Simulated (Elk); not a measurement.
# CaO (Fm-3m): optical spectra by all-electron TDDFT kernels and BSE, part 2 of 2

Can a cheap TDDFT kernel stand in for the Bethe-Salpeter equation in CaO (Fm-3m)?

Elk 11.2.3 (patched build); PBE with a scissors shift, linear response and BSE, all-electron APW+lo. Known limits of the many-body steps: not at the basis limit; coarse k mesh; bindings not settled in the k mesh.

So far. Step 8 (Adiabatic LDA kernel): ε(0) = 3.35, tallest peak 7.06 at 11.26 eV. Step 10 (BSE): ε(0) = 2.68, tallest peak 5.84 at 5.86 eV; lowest state 4.943 eV.

### 11. BSE, triplet (no exchange term)

Level of this step: Bethe-Salpeter equation on PBE with a scissors shift, all-electron APW+lo (Elk).

The input, elk.in:

```
tasks
  185
  186
  187

xctype
  20

rgkmax
  8.5

gmaxvr
  18.0

lmaxapw
  10

lmaxo
  8

nxlo
  2

lorbcnd
  .true.

autolinengy
  .true.

tshift
  .false.

ngridk
  4 4 4

vkloff
  0.05 0.15 0.25

nempty
  10

swidth
  0.00551

scissor
  0.06738

gmaxrf
  2.5

wplot
  297 100 0
  0.0 0.5464

optcomp
  1 1
  2 2
  3 3

nvbse
  3

ncbse
  3

hxbse
  .false.

sppath
  './'

avec
  -0.0000000000 4.5420619907 4.5420619907
  4.5420619907 -0.0000000000 4.5420619907
  4.5420619907 4.5420619907 -0.0000000000

atoms
  2
  'Ca.in'
  1
  0.0000000000 0.0000000000 0.0000000000
  'O.in'
  1
  0.5000000000 0.5000000000 0.5000000000
```

Command:

```sh
$ OMP_NUM_THREADS=4 elk > log
```

Numbers of over 12 decimals in the logs are rounded to 6 here.

The log of the run:

```text
┌─────────────────────────────────┐
│ Elk code version 11.2.3 started │
└─────────────────────────────────┘

Info(readinput): the functional depends on the density's gradient
 muffin-tin radial points multiplied by    2.00000
 (not where nrmtscf is given)

┌────────────────────┐
│ Current task : 185 │
└────────────────────┘

Info(writehmlbse): setting up BSE Hamiltonian matrix
Info(hmldbse): 1 of 64 k-points
Info(hmldbse): 2 of 64 k-points
[... further progress lines ...]

Info(writehmlbse): BSE Hamiltonian matrix written to HMLBSE.OUT

┌────────────────────┐
│ Current task : 186 │
└────────────────────┘
Info(writeevbse): diagonalising the BSE Hamiltonian matrix

Info(writeevbse):
 BSE eigenvectors and eigenvalues written to EVBSE.OUT
 BSE eigenvalues written to EIGVAL_BSE.OUT

┌────────────────────┐
│ Current task : 187 │
└────────────────────┘

Info(dielectric_bse):
 dielectric tensor written to EPSILON_BSE_ij.OUT
 for components
  i = 1, j = 1
  i = 2, j = 2
  i = 3, j = 3

┌──────────────────┐
│ Elk code stopped │
└──────────────────┘
```

The job ended after 18 s (4 threads of Arm Neoverse V2, shared host; peak memory 0.11 GiB; 69 s of CPU time).

The lowest triplet lies at 4.920 eV; without spin-orbit coupling triplets are dark, so no spectrum is read.

### 12. BSE, no direct term

Changes to elk.in since step 11:

```diff
@@ -65,3 +65,3 @@
 
-hxbse
+hdbse
   .false.
```

Command:

```sh
$ OMP_NUM_THREADS=4 elk > log
```

The log of the run:

```text
┌─────────────────────────────────┐
│ Elk code version 11.2.3 started │
└─────────────────────────────────┘

Info(readinput): the functional depends on the density's gradient
 muffin-tin radial points multiplied by    2.00000
 (not where nrmtscf is given)

┌────────────────────┐
│ Current task : 185 │
└────────────────────┘

Info(writehmlbse): setting up BSE Hamiltonian matrix
Info(hmlxbse): 1 of 64 k-points
Info(hmlxbse): 2 of 64 k-points
[... further progress lines ...]

Info(writehmlbse): BSE Hamiltonian matrix written to HMLBSE.OUT

┌────────────────────┐
│ Current task : 186 │
└────────────────────┘
Info(writeevbse): diagonalising the BSE Hamiltonian matrix

Info(writeevbse):
 BSE eigenvectors and eigenvalues written to EVBSE.OUT
 BSE eigenvalues written to EIGVAL_BSE.OUT

┌────────────────────┐
│ Current task : 187 │
└────────────────────┘

Info(dielectric_bse):
 dielectric tensor written to EPSILON_BSE_ij.OUT
 for components
  i = 1, j = 1
  i = 2, j = 2
  i = 3, j = 3

┌──────────────────┐
│ Elk code stopped │
└──────────────────┘
```

The job ended after 7.7 s (4 threads; peak memory 0.11 GiB).

ε(0) = 2.29, tallest peak 4.38 at 11.31 eV; lowest state 5.936 eV.

### 13. BSE, fewer transitions

Changes to elk.in since step 12:

```diff
@@ -60,9 +60,6 @@
 nvbse
-  3
+  2
 
 ncbse
-  3
-
-hdbse
-  .false.
+  2
```

Command:

```sh
$ OMP_NUM_THREADS=4 elk > log
```

The log of the run:

```text
┌─────────────────────────────────┐
│ Elk code version 11.2.3 started │
└─────────────────────────────────┘

Info(readinput): the functional depends on the density's gradient
 muffin-tin radial points multiplied by    2.00000
 (not where nrmtscf is given)

┌────────────────────┐
│ Current task : 185 │
└────────────────────┘

Info(writehmlbse): setting up BSE Hamiltonian matrix
Info(hmlxbse): 2 of 64 k-points
Info(hmlxbse): 1 of 64 k-points
[... further progress lines ...]

Info(writehmlbse): BSE Hamiltonian matrix written to HMLBSE.OUT

┌────────────────────┐
│ Current task : 186 │
└────────────────────┘
Info(writeevbse): diagonalising the BSE Hamiltonian matrix

Info(writeevbse):
 BSE eigenvectors and eigenvalues written to EVBSE.OUT
 BSE eigenvalues written to EIGVAL_BSE.OUT

┌────────────────────┐
│ Current task : 187 │
└────────────────────┘

Info(dielectric_bse):
 dielectric tensor written to EPSILON_BSE_ij.OUT
 for components
  i = 1, j = 1
  i = 2, j = 2
  i = 3, j = 3

┌──────────────────┐
│ Elk code stopped │
└──────────────────┘
```

Elapsed: 19 s, on 4 threads; peak memory 0.11 GiB; 78 s of CPU time.

ε(0) = 2.20, tallest peak 4.72 at 7.36 eV; lowest state 4.959 eV.

### 14. BSE, beyond Tamm-Dancoff

Changes to elk.in since step 13:

```diff
@@ -60,6 +60,9 @@
 nvbse
-  2
+  3
 
 ncbse
-  2
+  3
+
+bsefull
+  .true.
```

Command:

```sh
$ OMP_NUM_THREADS=4 elk > log
```

The log of the run:

```text
┌─────────────────────────────────┐
│ Elk code version 11.2.3 started │
└─────────────────────────────────┘

Info(readinput): the functional depends on the density's gradient
 muffin-tin radial points multiplied by    2.00000
 (not where nrmtscf is given)

┌────────────────────┐
│ Current task : 185 │
└────────────────────┘

Info(writehmlbse): setting up BSE Hamiltonian matrix
Info(hmlxbse): 1 of 64 k-points
Info(hmlxbse): 2 of 64 k-points
[... further progress lines ...]

Info(writehmlbse): BSE Hamiltonian matrix written to HMLBSE.OUT

┌────────────────────┐
│ Current task : 186 │
└────────────────────┘
Info(writeevbse): diagonalising the BSE Hamiltonian matrix

Info(writeevbse):
 BSE eigenvectors and eigenvalues written to EVBSE.OUT
 BSE eigenvalues written to EIGVAL_BSE.OUT

┌────────────────────┐
│ Current task : 187 │
└────────────────────┘

Info(dielectric_bse):
 dielectric tensor written to EPSILON_BSE_ij.OUT
 for components
  i = 1, j = 1
  i = 2, j = 2
  i = 3, j = 3

┌──────────────────┐
│ Elk code stopped │
└──────────────────┘
```

Wall time 40 s (4 threads); peak memory 0.14 GiB; 2.6 min of CPU time.

ε(0) = 2.68, tallest peak 5.83 at 5.86 eV; lowest state 4.943 eV.

### 15. BSE, a keyword of another program

Changes to elk.in since step 14:

```diff
@@ -65,4 +65,4 @@
 
-bsefull
-  .true.
+nbandso
+  4
```

Command:

```sh
$ OMP_NUM_THREADS=4 elk > log
```

The log of the run:

```text
┌─────────────────────────────────┐
│ Elk code version 11.2.3 started │
└─────────────────────────────────┘

Error(readinput): invalid block name : nbandso
```

The job ended after 0.01 s (4 threads; peak memory 0.05 GiB).

The run stopped with an error after 0.01 s.

The program's words: Error(readinput): invalid block name : nbandso

The fault put into this input: a keyword that this program doesn't know.

### 16. The spectra together

All on the shifted 4×4×4 mesh, broadened by 0.15 eV. Times are wall times on 4 threads of Arm Neoverse V2, shared host, good to a factor of about two. BSE times leave out the screening step.

| level | ε(0) | tallest peak (eV) | height | lowest state (eV) | binding (eV) | time |
| --- | --- | --- | --- | --- | --- | --- |
| independent particles | 3.43 | 11.26 | 6.99 | - | - | 1.1 s |
| RPA with local fields | 3.25 | 11.26 | 6.99 | - | - | 2.7 s |
| bootstrap kernel | 3.89 | 8.31 | 7.41 | - | - | 2.7 s |
| adiabatic LDA kernel | 3.35 | 11.26 | 7.06 | - | - | 3.4 s |
| BSE | 2.68 | 5.86 | 5.84 | 4.943 | 0.987 | 24 s |
| BSE, triplet (no exchange term) | - | - | - | 4.920 | 1.010 | 18 s |
| BSE, no direct term | 2.29 | 11.31 | 4.38 | 5.936 | -0.006 | 7.7 s |
| BSE, fewer transitions | 2.20 | 7.36 | 4.72 | 4.959 | 0.971 | 19 s |
| BSE, beyond Tamm-Dancoff | 2.68 | 5.86 | 5.83 | 4.943 | 0.987 | 40 s |

### 17. Results

```yaml
pbe_gap: 3.66 eV
tb09_gap: 5.55 eV (loop not fully converged; the shift rests on it)
lowest_exciton_bse: 4.94 eV (not settled in the k mesh)
kernel_nearest_to_bse: bootstrap kernel
```

What this shows: Judged by the weight under ε₂ up to 1 eV above the direct gap, bootstrap kernel comes nearest to BSE (68 % of it); the others hold 32 % (independent particles), 30 % (adiabatic LDA kernel) and 29 % (RPA with local fields). BSE puts the lowest exciton at 4.94 eV, 0.99 eV under the least direct gap on this mesh; one mesh cell's Coulomb term is 1.04 eV, so the binding is not shown settled. Local fields lower ε(0) from 3.43 to 3.25. BSE gives 2.68 from its narrow window of bands, against 2.29 without the direct term. No kernel puts its tallest peak under the direct gap; smaller peaks under it are not judged by this test. The variant «triplet (no exchange term)» moves the lowest state by −0.023 eV. The variant «no direct term» moves the lowest state by +0.993 eV. The variant «fewer transitions» moves the lowest state by +0.016 eV. The variant «beyond Tamm-Dancoff» moves the lowest state by under 1 meV. The mesh is coarse, so peak shapes are jagged and only trends between levels carry over. The shifted mesh breaks the symmetry, so axes that should agree can differ.

[Paths, hosts, dates, memory and timing lines, banners, echoed tables and standing remarks are left out of the program output.]

[Logs are printed without paths, hosts, clocks, repeated set-up lines and the standing remarks that a program may print on its own settings, such as how far it seeks lower states.]

[Runs of the session that timed out or met a known fault of the program may be left out.]

[Hosts, paths, dates, database ids (printed as entryN), source tags and the programs' standing remarks are cut or masked in the printed files.]
